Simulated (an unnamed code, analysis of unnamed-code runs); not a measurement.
# Charge state 0 of H_i (bond centre, by Br) in LiBr (Fm-3m)

One charge state (0) of a hydrogen interstitial in LiBr (Fm-3m), run in a cell of 54 host atoms with 1 H put in.

Program: the unnamed code. Level of theory: plane-wave PAW DFT, PBE; relaxation and single points of a defect supercell. Results are calculated unless marked as measured.

### Step 1. The starting structure

The cell holds 55 atoms: 27 Li, 27 Br and 1 H. Its edges and angles: a = 11.686 Å, b = 11.686 Å, c = 11.686 Å, α = 60.0°, β = 60.0°, γ = 60.0°. It derives from LiBr (space group Fm-3m). Nearest the centre at fractional (0.417, 0.583, 0.583): H55 at 0.00 Å, Br28 at 1.38 Å, Li35 at 1.38 Å, Li51 at 3.08 Å, Li47 at 3.08 Å, Li29 at 3.08 Å, Li33 at 3.08 Å, Br16 at 3.08 Å.

As a file:

```xyz
55
Lattice="0.0000 8.2633 8.2633 8.2633 0.0000 8.2633 8.2633 8.2633 0.0000" Properties=species:S:1:pos:R:3 pbc="T T T"
Li    0.0000    0.0000    0.0000
Br    2.7544    2.7544    2.7544
Li    2.7544    2.7544    0.0000
Br    5.5089    5.5089    2.7544
Li    5.5089    5.5089    0.0000
Br    8.2633    8.2633    2.7544
Li    2.7544    0.0000    2.7544
Br    5.5089    2.7544    5.5089
Li    5.5089    2.7544    2.7544
Br    8.2633    5.5089    5.5089
Li    8.2633    5.5089    2.7544
Br   11.0178    8.2633    5.5089
Li    5.5089    0.0000    5.5089
Br    8.2633    2.7544    8.2633
Li    8.2633    2.7544    5.5089
Br   11.0178    5.5089    8.2633
Li   11.0178    5.5089    5.5089
Br   13.7722    8.2633    8.2633
Li    0.0000    2.7544    2.7544
Br    2.7544    5.5089    5.5089
Li    2.7544    5.5089    2.7544
Br    5.5089    8.2633    5.5089
Li    5.5089    8.2633    2.7544
Br    8.2633   11.0178    5.5089
Li    2.7544    2.7544    5.5089
Br    5.5089    5.5089    8.2633
Li    5.5089    5.5089    5.5089
Br    8.2633    8.2633    8.2633
Li    8.2633    8.2633    5.5089
Br   11.0178   11.0178    8.2633
Li    5.5089    2.7544    8.2633
Br    8.2633    5.5089   11.0178
Li    8.2633    5.5089    8.2633
Br   11.0178    8.2633   11.0178
Li   11.0178    8.2633    8.2633
Br   13.7722   11.0178   11.0178
Li    0.0000    5.5089    5.5089
Br    2.7544    8.2633    8.2633
Li    2.7544    8.2633    5.5089
Br    5.5089   11.0178    8.2633
Li    5.5089   11.0178    5.5089
Br    8.2633   13.7722    8.2633
Li    2.7544    5.5089    8.2633
Br    5.5089    8.2633   11.0178
Li    5.5089    8.2633    8.2633
Br    8.2633   11.0178   11.0178
Li    8.2633   11.0178    8.2633
Br   11.0178   13.7722   11.0178
Li    5.5089    5.5089   11.0178
Br    8.2633    8.2633   13.7722
Li    8.2633    8.2633   11.0178
Br   11.0178   11.0178   13.7722
Li   11.0178   11.0178   11.0178
Br   13.7722   13.7722   13.7722
H     9.6405    8.2633    8.2633
```

Known beforehand: the electronic dielectric constant, 3.56, and the static one, 12.63, from a response run on this crystal (DFPT, PBEsol) at that run's own cell.

The cell's shortest repeat is 11.7 Å.

Spin is on, and the cell's moment is fixed at 1 μB.

### Step 2. Relaxing the atoms, PBE

Each atom starts 0.05 Å or so off its site in a random direction: a symmetric start keeps its symmetry, and would miss off-centre moves and Jahn–Teller distortions. Forces are taken at the zone centre alone. The electron count is odd, so at least one spin is unpaired; this run locks the moment at 1 μB.

q0_M1.relax_smeared/input.yaml

```yaml
crystal:
  lattice:
    - [0.0, 2.75444022, 2.75444022]
    - [2.75444022, 0.0, 2.75444022]
    - [2.75444022, 2.75444022, 0.0]
  atoms:
    - { symbol: Li, position: [0.0, 0.0, 0.0] }
    - { symbol: Br, position: [0.5, 0.5, 0.5] }
  supercell: [3, 3, 3]
  defects:
    - { interstitial: { symbol: H, position: [0.416667, 0.583333, 0.583333] } }
basis:
  ecutwfc: 420
  xc_grid: 2
hamiltonian:
  xc: pbe
kpoints:
  mp_grid: { grid: [1, 1, 1] }
magnetization:
  spin_polarized: true
  initial_magnetization: 1
  spin_locking: { lock_magnetization: hard }
scf:
  occupations: { method: fermi_dirac, width: 0.01 }
  max_iter: 100
output:
  forces: true
  charged_corrections: { epsilon: 3.56, static_epsilon: 12.63 }
relax:
  f_tol: 0.01
  max_steps: 80
  random_displacement: { amplitude: 0.05, seed: 7433 }
checkpoint:
  write: "../q0_M1.relax_smeared.run"
  compress: false
  write_wavefunctions: true
  write_every: 100000
```

Run with:

```
$ dft run input.yaml --threads 4 --pin off --max-ram 7536MiB --backend cpu --events-out ev --progress --plain --runs-dir out
```

Numbers of over 12 decimals in the logs are rounded to 6 here.

The log of the run:

```text
[... repeated set-up lines and file paths are left out, and long positions are rounded to six places ...]
Engine: dft, aarch64-unknown-linux-gnu
Pseudopotentials: kind: paw
Pseudopotential: Li, paw, valence charge 3, recommended cutoff 420 eV (normal), Li.paw
Pseudopotential: Br, paw, valence charge 7, recommended cutoff 420 eV (normal), Br.paw
Pseudopotential: H, paw, valence charge 1, recommended cutoff 420 eV (normal), H.paw
Functional definition: PBE
  parameter kappa = 0.804
  parameter beta = 0.066725
  exchange = pbe_x(kappa = kappa, mu = beta*pi^2/3)
  correlation = pbe_c(beta = beta)
Crystal: 55 atoms, lattice volume = 1128.480 Å³
Basis set: ecut = 420 eV, 22123 PW (Γ), exchange–correlation on 160×160×160 points (8 copies of the dense FFT grid, shifted against one another)
Bands: 191, of which v1, the nominal top of the filled ones, is band 136 counted from 1 (135 counted from 0)
Symmetry: 1 space group operations
k-points: 1
Non-local potential: Li, projectors of the file, l = 0: 3, l = 1: 2, l = 2: 1
Non-local potential: Br, projectors of the file, l = 0: 2, l = 1: 2, l = 2: 2
Non-local potential: H, projectors of the file, l = 0: 2, l = 1: 1
PAW form: soft (Blöchl's): semilocal exchange-correlation on the pseudo side does not see the compensation charge
PAW one-centre angular grid: Li, 110 points (default); XC on 64 Gauss nodes
PAW one-centre angular grid: Br, 110 points (default); XC on 64 Gauss nodes
PAW one-centre angular grid: H, 110 points (default); XC on 64 Gauss nodes
Initial density: superposition of atomic densities (chi_scale 0.1, normalization cell, long waves kept (reshape's long-wave potential 0.03 eV rms))
Starting moments: Σ|m| = 1 μB on 55 of 55 sites
Initial wavefunctions: pseudopotential atomic-orbital guess
Functional: x = pbe(κ = 0.804, μ = 0.219515), c = pbe(β = 0.066725)
iter 1 solved again at ethr=2.23e-3 eV; its pass at ethr=3.10e-3 eV (dr2=6.04e0 eV) is discarded
SCF iter   1: F=—  HF=-80766.372970 eV  |F-HF|=—  |Δ(HF+E_count)|=         —  Δρ=1.34e-2 (↑1.26e-2 ↓1.34e-2)  dr2=6.05e0  dr2_m=1.30e-1  M=1.000 μB ∫|m|=1.010 μB  β_m=0.30  ethr=2.23e-3  ⟨swp⟩=24.0  Hψ=3879  notcnv=0  defer=9
preconditioner: auto → Resta (q_TF=auto, 2.151 Å⁻¹)  ε∞=3.7  [insulator: Δε(μ)=0.972 eV  Ē_g=8.511 eV  σ=0.010 eV  W_gap=1.00  n_scr=180 (ndim 8)  ℏωp=14.1 eV  f_vac=0.000  D(μ)=0.00/eV (n_scr^D=0)  ε∞_Penn≈3.7]
spin=Collinear: Resta preconditioning applied to the charge; magnetization (m = ρ↑ − ρ↓) channel mixes plain (no charge-response kernel on spin).
SCF iter   2: F=—  HF=-80765.758441 eV  |F-HF|=—  |Δ(HF+E_count)|=   6.15e-1  Δρ=9.58e-3 (↑9.13e-3 ↓9.58e-3)  dr2=3.14e0  dr2_m=7.11e-2  M=1.000 μB ∫|m|=1.016 μB  β_m=0.65  ethr=2.23e-3  ⟨swp⟩=3.5  Hψ=636  notcnv=0  defer=36
SCF iter   3: F=—  HF=-80765.266114 eV  |F-HF|=—  |Δ(HF+E_count)|=   4.92e-1  Δρ=1.18e-3 (↑1.10e-3 ↓1.18e-3)  dr2=7.98e-2  dr2_m=5.76e-4  M=1.000 μB ∫|m|=1.062 μB  β_m=0.80  ethr=1.16e-3  ⟨swp⟩=3.0  Hψ=674  notcnv=0  defer=96
SCF iter   4: F=—  HF=-80765.293912 eV  |F-HF|=—  |Δ(HF+E_count)|=   2.78e-2  Δρ=2.63e-4 (↑2.38e-4 ↓2.63e-4)  dr2=3.05e-3  dr2_m=2.31e-5  M=1.000 μB ∫|m|=1.067 μB  β_m=0.90  ethr=2.95e-5  ⟨swp⟩=4.0  Hψ=722  notcnv=0  defer=96
SCF iter   5: F=—  HF=-80765.297844 eV  |F-HF|=—  |Δ(HF+E_count)|=   3.93e-3  Δρ=5.57e-5 (↑5.09e-5 ↓5.57e-5)  dr2=1.21e-4  dr2_m=1.11e-6  M=1.000 μB ∫|m|=1.065 μB  β_m=0.95  ethr=1.12e-6  ⟨swp⟩=2.5  Hψ=546  notcnv=0  defer=96
SCF iter   6: F=—  HF=-80765.298998 eV  |F-HF|=—  |Δ(HF+E_count)|=   1.15e-3  Δρ=9.63e-6 (↑9.63e-6 ↓9.38e-6)  dr2=3.99e-6  dr2_m=8.90e-8  M=1.000 μB ∫|m|=1.065 μB  β_m=0.98  ethr=4.46e-8  ⟨swp⟩=2.0  Hψ=605  notcnv=0  defer=96
SCF iter   7: F=-80765.299007 eV  HF=-80765.299007 eV  |F-HF|=2.29e-7  |Δ(HF+E_count)|=   8.15e-6  Δρ=2.27e-6 (↑2.08e-6 ↓2.27e-6)  dr2=2.99e-7  dr2_m=4.43e-9  M=1.000 μB ∫|m|=1.065 μB  ethr=9.23e-10  ⟨swp⟩=4.5  Hψ=1069  notcnv=0
SCF 1 converged in 7 iterations: F = -80765.299007 eV  dr2 = 2.99e-7
  greatest PAW one-centre occupation: 1.000 electrons in one spin orbital (limit 2), on the Li atom at site 34 (counted from 0), in its partial waves of l = 0
relax step   1: F+E_penalty+E_count = -80765.29900685 eV  Δ(F+E_penalty+E_count) = +0.000e0 eV  max|allowed force component| = 7.022e0 eV/Å  Δτ_max = 0.0000 Å  (7 SCF iters, dr2 threshold 2.50e-6 eV, accepted)
[... the SCF cycles and remarks between the steps are left out from here to the last step ...]
relax step   2: F+E_penalty+E_count = -80766.52306136 eV  Δ(F+E_penalty+E_count) = -1.224e0 eV  max|allowed force component| = 3.254e0 eV/Å  Δτ_max = 0.1944 Å  (5 SCF iters, dr2 threshold 1.00e-4 eV, accepted)
relax step   3: F+E_penalty+E_count = -80767.09183369 eV  Δ(F+E_penalty+E_count) = -5.688e-1 eV  max|allowed force component| = 9.814e-1 eV/Å  Δτ_max = 0.1896 Å  (6 SCF iters, dr2 threshold 1.00e-4 eV, accepted)
relax step   4: F+E_penalty+E_count = -80767.18378408 eV  Δ(F+E_penalty+E_count) = -9.195e-2 eV  max|allowed force component| = 2.218e-1 eV/Å  Δτ_max = 0.1735 Å  (5 SCF iters, dr2 threshold 8.76e-5 eV, accepted)
relax step   5: F+E_penalty+E_count = -80767.21266134 eV  Δ(F+E_penalty+E_count) = -2.888e-2 eV  max|allowed force component| = 4.597e-2 eV/Å  Δτ_max = 0.2000 Å  (6 SCF iters, dr2 threshold 3.07e-6 eV, accepted)
relax step   6: F+E_penalty+E_count = -80767.23010619 eV  Δ(F+E_penalty+E_count) = -1.744e-2 eV  max|allowed force component| = 4.130e-2 eV/Å  Δτ_max = 0.2000 Å  (7 SCF iters, dr2 threshold 1.32e-7 eV, accepted)
relax step   7: F+E_penalty+E_count = -80767.24507836 eV  Δ(F+E_penalty+E_count) = -1.497e-2 eV  max|allowed force component| = 5.667e-2 eV/Å  Δτ_max = 0.1932 Å  (7 SCF iters, dr2 threshold 1.07e-7 eV, accepted)
relax step   8: F+E_penalty+E_count = -80767.25151940 eV  Δ(F+E_penalty+E_count) = -6.441e-3 eV  max|allowed force component| = 7.767e-2 eV/Å  Δτ_max = 0.1950 Å  (6 SCF iters, dr2 threshold 2.59e-6 eV, accepted)
relax step   9: F+E_penalty+E_count = -80767.25616153 eV  Δ(F+E_penalty+E_count) = -4.642e-3 eV  max|allowed force component| = 4.685e-2 eV/Å  Δτ_max = 0.0952 Å  (5 SCF iters, dr2 threshold 6.03e-6 eV, accepted)
relax step  10: F+E_penalty+E_count = -80767.26111438 eV  Δ(F+E_penalty+E_count) = -4.953e-3 eV  max|allowed force component| = 7.310e-3 eV/Å  Δτ_max = 0.1033 Å  (6 SCF iters, dr2 threshold 7.99e-7 eV, accepted)
relax step  11: F+E_penalty+E_count = -80767.26111440 eV  Δ(F+E_penalty+E_count) = -2.017e-8 eV  max|allowed force component| = 7.233e-3 eV/Å  Δτ_max = 0.0000 Å  (3 SCF iters, accepted)
relax step  12: F+E_penalty+E_count = -80767.26242655 eV  Δ(F+E_penalty+E_count) = -1.312e-3 eV  max|allowed force component| = 9.632e-3 eV/Å  Δτ_max = 0.1090 Å  (7 SCF iters, accepted)
relax step  13: F+E_penalty+E_count = -80767.26419583 eV  Δ(F+E_penalty+E_count) = -1.769e-3 eV  max|allowed force component| = 2.006e-2 eV/Å  Δτ_max = 0.1951 Å  (7 SCF iters, accepted)
relax step  14: F+E_penalty+E_count = -80767.26667474 eV  Δ(F+E_penalty+E_count) = -2.479e-3 eV  max|allowed force component| = 3.394e-2 eV/Å  Δτ_max = 0.1950 Å  (7 SCF iters, dr2 threshold 4.02e-7 eV, accepted)
relax step  15: F+E_penalty+E_count = -80767.27113332 eV  Δ(F+E_penalty+E_count) = -4.459e-3 eV  max|allowed force component| = 3.236e-2 eV/Å  Δτ_max = 0.1944 Å  (6 SCF iters, dr2 threshold 1.15e-6 eV, accepted)
relax step  16: F+E_penalty+E_count = -80767.27550957 eV  Δ(F+E_penalty+E_count) = -4.376e-3 eV  max|allowed force component| = 2.268e-2 eV/Å  Δτ_max = 0.1954 Å  (6 SCF iters, dr2 threshold 9.51e-7 eV, accepted)
relax step  17: F+E_penalty+E_count = -80767.27571045 eV  Δ(F+E_penalty+E_count) = -2.009e-4 eV  max|allowed force component| = 4.183e-2 eV/Å  Δτ_max = 0.1955 Å  (7 SCF iters, dr2 threshold 2.53e-7 eV, accepted)
relax step  18: F+E_penalty+E_count = -80767.27920913 eV  Δ(F+E_penalty+E_count) = -3.499e-3 eV  max|allowed force component| = 1.807e-2 eV/Å  Δτ_max = 0.0390 Å  (6 SCF iters, dr2 threshold 8.59e-7 eV, accepted)
relax step  19: F+E_penalty+E_count = -80767.28032489 eV  Δ(F+E_penalty+E_count) = -1.116e-3 eV  max|allowed force component| = 3.873e-3 eV/Å  Δτ_max = 0.0441 Å  (6 SCF iters, accepted)
SCF iter   1: F=—  HF=-80767.269035 eV  |F-HF|=—  |Δ(HF+E_count)|=         —  Δρ=6.96e-4 (↑6.96e-4 ↓4.04e-4)  dr2=1.52e-3  dr2_m=2.93e-3  M=1.000 μB ∫|m|=1.079 μB  β_m=0.30  ethr=6.44e-6  ⟨swp⟩=6.5  Hψ=1121  notcnv=0  defer=94
SCF iter   2: F=—  HF=-80767.273709 eV  |F-HF|=—  |Δ(HF+E_count)|=   4.67e-3  Δρ=5.17e-4 (↑5.17e-4 ↓2.92e-4)  dr2=7.69e-4  dr2_m=1.60e-3  M=1.000 μB ∫|m|=1.079 μB  β_m=0.65  ethr=5.59e-7  ⟨swp⟩=2.5  Hψ=632  notcnv=0  defer=94
SCF iter   3: F=—  HF=-80767.279560 eV  |F-HF|=—  |Δ(HF+E_count)|=   5.85e-3  Δρ=3.42e-5 (↑3.42e-5 ↓2.15e-5)  dr2=1.54e-5  dr2_m=6.15e-6  M=1.000 μB ∫|m|=1.079 μB  β_m=0.71  ethr=2.84e-7  ⟨swp⟩=3.5  Hψ=596  notcnv=0  defer=94
SCF iter   4: F=—  HF=-80767.280476 eV  |F-HF|=—  |Δ(HF+E_count)|=   9.15e-4  Δρ=8.23e-6 (↑8.23e-6 ↓6.77e-6)  dr2=1.93e-6  dr2_m=3.16e-7  M=1.000 μB ∫|m|=1.079 μB  β_m=0.84  ethr=5.69e-9  ⟨swp⟩=2.5  Hψ=507  notcnv=0  defer=94
SCF iter   5: F=—  HF=-80767.280477 eV  |F-HF|=—  |Δ(HF+E_count)|=   1.06e-6  Δρ=1.47e-6 (↑1.47e-6 ↓1.34e-6)  dr2=1.55e-7  dr2_m=5.44e-9  M=1.000 μB ∫|m|=1.079 μB  β_m=0.90  ethr=7.13e-10  ⟨swp⟩=2.0  Hψ=505  notcnv=0  defer=94
SCF iter   6: F=-80767.280477 eV  HF=-80767.280477 eV  |F-HF|=1.57e-9  |Δ(HF+E_count)|=   1.75e-8  Δρ=4.30e-7 (↑3.78e-7 ↓4.30e-7)  dr2=8.76e-9  dr2_m=4.60e-10  M=1.000 μB ∫|m|=1.079 μB  ethr=3.69e-11  ⟨swp⟩=4.0  Hψ=1019  notcnv=0
SCF 20 converged in 6 iterations: F = -80767.280477 eV  dr2 = 8.76e-9
relax step  20: F+E_penalty+E_count = -80767.28047661 eV  Δ(F+E_penalty+E_count) = -1.517e-4 eV  max|allowed force component| = 4.353e-3 eV/Å  Δτ_max = 0.0496 Å  (6 SCF iters, accepted)
NSCF: frozen V_eff on 1 k-points
the band table was solved once a step of the walk had ended and its energy, with any forces and stress, was formed, with the checks that follow a solve (2181 applications of the Hamiltonian). They found nothing against the state; [...]
SCF converged after 6 iterations
Stability checked in part: among states of this total moment the steps that led to this state did not find it unstable. No probe was made; neither looks for a lower state of another moment (fixed_total_moment; see scf.lower_state_search)
Magnetization: 1.0000 μB (136.0000 up, 135.0000 down)
Absolute magnetization: 1.0754 μB (∫|ρ↑−ρ↓|, with the PAW one-centre terms)
Spin contamination: 0.0032 ħ² per cell (⟨S²⟩ above its minimum at these occupations)
Per-site moments (μB) at R_I (Å): [(5.4442580763895425e-6, 1.133232), (-9.76993130149763e-5, 1.134596), (4.496891435420378e-6, 1.133890), [... 52 left out ...]
Free energy (F): -80767.280477 eV
Harris-Foulkes:  -80767.280477 eV  (|F-HF|=1.57e-9)
Internal energy: -80767.280477 eV  (E = F + TS)
E sigma→0 (E₀):  -80767.280477 eV
Fermi energy:    4.231022 (↑ 5.198853, ↓ 3.586686) eV
--- Per-component energies (eV) ---
  E_band       = -2752.793863
  E_kinetic    = 4226.479431
  E_local      = -8452.015751  (includes V_loc(G=0)·N_el)
  E_nonlocal   = 1003.991523
  E_hartree    = 2168.325813
  E_xc         = -7463.402488
  E_vxc        = -3210.789425  (∫ρ·V_xc dr)
  E_paw        = -61225.582164  (= ΣΔE_a)
  E_vpaw       = -657.110423  (= ΣTr[D̂ρ^β])
  E_aug_tail   = -0.000952  (compensation charges beyond the density's cutoff)
  E_ewald      = -11025.075889
  E_smearing   = -0.000000  (= −TS)
  E_closure    = -0.000000  (closes the sum)
  Σ components = -80767.280477   (vs F -80767.280477, Δ=0.00e0)
--- Forces (eV/Å), atoms counted from 1 ---
  atom   1  Li    -0.00034032     0.00030878    -0.00014465
  atom   2  Br    -0.00012972    -0.00026432    -0.00055276
  [... 9 atoms left out ...]
  atom  12  Br    -0.00205932     0.00435396     0.00255960
  [... 15 atoms left out ...]
  atom  28  Br     0.00102561     0.00132852    -0.00142432
  atom  29  Li    -0.00336547    -0.00101484     0.00022886
  atom  30  Br     0.00279642    -0.00131116     0.00137353
  [... 2 atoms left out ...]
  atom  33  Li     0.00038585     0.00088658    -0.00037820
  atom  34  Br     0.00041997     0.00010896    -0.00069422
  atom  35  Li     0.00005463    -0.00196072     0.00199463
  [... 11 atoms left out ...]
  atom  47  Li    -0.00115880    -0.00052344     0.00073991
  [... 3 atoms left out ...]
  atom  51  Li     0.00079446    -0.00013062    -0.00081706
  [... 3 atoms left out ...]
  atom  55  H      0.00034033    -0.00061018     0.00047798
  max |Σ_I F_I| component: 6.32e-5 eV/Å
--- Band table (eV) ---
  k-point 0 ↑: bands = ["-42.5230", "-42.5227", "-42.5224", "-42.5206", [... 183 left out ...] "11.3131", "11.3610", "11.3620", "11.3631"]
  k-point 0 ↓: bands = ["-42.5243", "-42.5239", "-42.5237", "-42.5216", [... 183 left out ...] "11.3263", "11.3626", "11.3637", "11.3648"]
--- Relaxed structure (20 steps of the walk, 20 accepted, 0 SCFs on fresh bases) ---
  F+E_penalty+E_count = -80767.28047661 eV   max|allowed force component| = 4.353e-3 eV/Å
  atoms:
    - { symbol: Li, position: [0.000478, 0.003333, -0.004438] }
    - { symbol: Br, position: [0.166819, 0.169763, 0.163659] }
    [... 9 atoms left out ...]
    - { symbol: Br, position: [0.151883, 0.507566, 0.835738] }
    [... 15 atoms left out ...]
    - { symbol: Br, position: [0.504010, 0.506942, 0.484965] }
    - { symbol: Li, position: [0.333771, 0.337402, 0.665875] }
    - { symbol: Br, position: [0.503583, 0.506020, 0.834731] }
    [... 2 atoms left out ...]
    - { symbol: Li, position: [0.332507, 0.670862, 0.328300] }
    - { symbol: Br, position: [0.499555, 0.835377, 0.498073] }
    - { symbol: Li, position: [0.333972, 0.665700, 0.665681] }
    [... 11 atoms left out ...]
    - { symbol: Li, position: [0.663178, 0.336844, 0.665511] }
    [... 3 atoms left out ...]
    - { symbol: Li, position: [0.667951, 0.670868, 0.328346] }
    [... 3 atoms left out ...]
    - { symbol: H, position: [0.413097, 0.418308, 0.747957] }
```

Run time: 2.4 min. Hardware: 4 threads of Arm Neoverse V2, shared host; peak memory 1.6 GiB.

The steps of the relaxation:

| step | energy less that of the first step (eV) | largest force component (eV/Å) |
| --- | --- | --- |
| 1 | 0.0000 | 7.0222 |
| 2 | -1.2241 | 3.2541 |
| 3 | -1.7928 | 0.9814 |
| 4 | -1.8848 | 0.2218 |
| 5 | -1.9137 | 0.0460 |
| 6 | -1.9311 | 0.0413 |
| 7 | -1.9461 | 0.0567 |
| 8 | -1.9525 | 0.0777 |
| 9 | -1.9572 | 0.0469 |
| 10 | -1.9621 | 0.0073 |
| 11 | -1.9621 | 0.0072 |
| 12 | -1.9634 | 0.0096 |
| 13 | -1.9652 | 0.0201 |
| 14 | -1.9677 | 0.0339 |
| 15 | -1.9721 | 0.0324 |
| 16 | -1.9765 | 0.0227 |
| 17 | -1.9767 | 0.0418 |
| 18 | -1.9802 | 0.0181 |
| 19 | -1.9813 | 0.0039 |
| 20 | -1.9815 | 0.0044 |

The atoms that moved most (Å, from the sites as typed, ahead of the random displacement, the mean shift of all atoms taken out):

| atom | dx | dy | dz | length |
| --- | --- | --- | --- | --- |
| H55 | -0.006 | 1.328 | -1.385 | 1.919 |
| Br28 | -0.069 | -0.094 | 0.098 | 0.152 |
| Br12 | 0.080 | -0.105 | -0.052 | 0.142 |
| Br30 | 0.059 | 0.039 | 0.087 | 0.112 |
| Br24 | -0.072 | 0.052 | -0.043 | 0.099 |
| Li25 | -0.020 | -0.042 | 0.045 | 0.065 |
| Li51 | -0.009 | -0.033 | 0.053 | 0.063 |
| Li33 | -0.009 | -0.051 | 0.036 | 0.063 |

The largest force component ends at 0.0044 eV/Å, within the tolerance of 0.01 eV/Å. The energy fell by 1.98 eV, counted from the randomly displaced start.

Neighbours of H55 at the end:

| atom | distance (Å) |
| --- | --- |
| Li29 | 2.312 |
| Li25 | 2.351 |
| Li35 | 2.361 |
| Li47 | 2.386 |
| Br12 | 2.493 |
| Br24 | 2.503 |
| Br28 | 2.510 |
| Br30 | 2.528 |

(Part 1 of 2 ends here.)

[Logs are printed without paths, hosts, clocks, repeated set-up lines and the standing remarks that a program may print on its own settings, such as how far it seeks lower states.]

[Hosts, paths, dates, database ids (printed as entryN), source tags and the programs' standing remarks are cut or masked in the printed files.]

[A defect's name tells the site on which it was built; relaxed atoms can leave that site.]

[For some hosts the program warned that the k-mesh of the response run may be too coarse for force constants and the static dielectric constant; such warnings are not shown here.]
